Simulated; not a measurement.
Entries from a set of simulations; values are calculated unless marked as measured.

### Angle-resolved view of the (100) face of fcc Ag (8-atom slab)

The cell holds 8 atoms: 8 Ag. Cell: a = 2.889 Å, b = 4.085 Å, c = 27.299 Å, α = 90.0°, β = 90.0°, γ = 135.0°. It derives from Ag. How the cell was made: stoichiometric; both faces alike.; then relaxed. Regions: L1, 1 atom (1 Ag); L2, 1 atom (1 Ag); L3, 1 atom (1 Ag); mid, 2 atoms (2 Ag); rest, 3 atoms (3 Ag). Vacuum lies along c.

```yaml
method: DFT, PBEsol, plane-wave PAW, default files, scalar-relativistic
program: unnamed code
settings_of_one_run: cutoff 420 eV, 18×18×1 k-mesh, Fermi-Dirac occupations, smearing width 0.05 eV, photon energies (21.2, 100, 1486.7, 5950) eV, gaussian fwhm 0.1 eV, lorentzian fwhm at zero 0.2 eV, lorentzian slope 0.08 eV per eV, sample temperature 20 K, light unpolarised, analyser angle 60 deg from the beam (unpolarised) or the polarisation (linear), emission gaussian fwhm 0.8 eV, emission angle 45 deg from the normal, DOS method Gaussian, spectral half width 0.08 eV, supercell matrix ([1, 0, 0], [0, 1, 0], [0, 0, 1]), paw
cost: 2 runs, 57 s in all on 4 threads of Arm Neoverse V1, shared host (the runs of this entry)
notes: The program’s warnings: gradients without spin orbit and xc potential rough in thin density. Papers on this face give 4.36 to 4.64 eV, so a single measurement carries that much doubt. Spin–orbit coupling is left out, which matters for the heavy atoms here.
work_function: 4.37 eV
ag_4d_centre_of_the_filled_part_above_minus_10_ev_from_the_plotted_curve_middle: -4.40 eV
ag_4d_centre_of_the_filled_part_above_minus_10_ev_from_the_plotted_curve_layer_1: -4.10 eV
ag_4d_centre_of_the_filled_part_above_minus_10_ev_from_the_plotted_curve_layer_3: -4.42 eV
```

The Fermi level of the (100) face of fcc Ag (8-atom slab) lies 4.37 eV below the vacuum. Only the strongest levels a point were stored, too few to count surface states.

[Logs are printed without paths, hosts, clocks, repeated set-up lines and the standing remarks that a program may print on its own settings, such as how far it seeks lower states.]

[Hosts, paths, dates, database ids (printed as entryN), source tags and the programs' standing remarks are cut or masked in the printed files.]

[Maps of the electrostatic potential energy from the program leave out the sawtooth potential of an applied field or a dipole correction, so their vacuum need not be flat; work functions include it.]
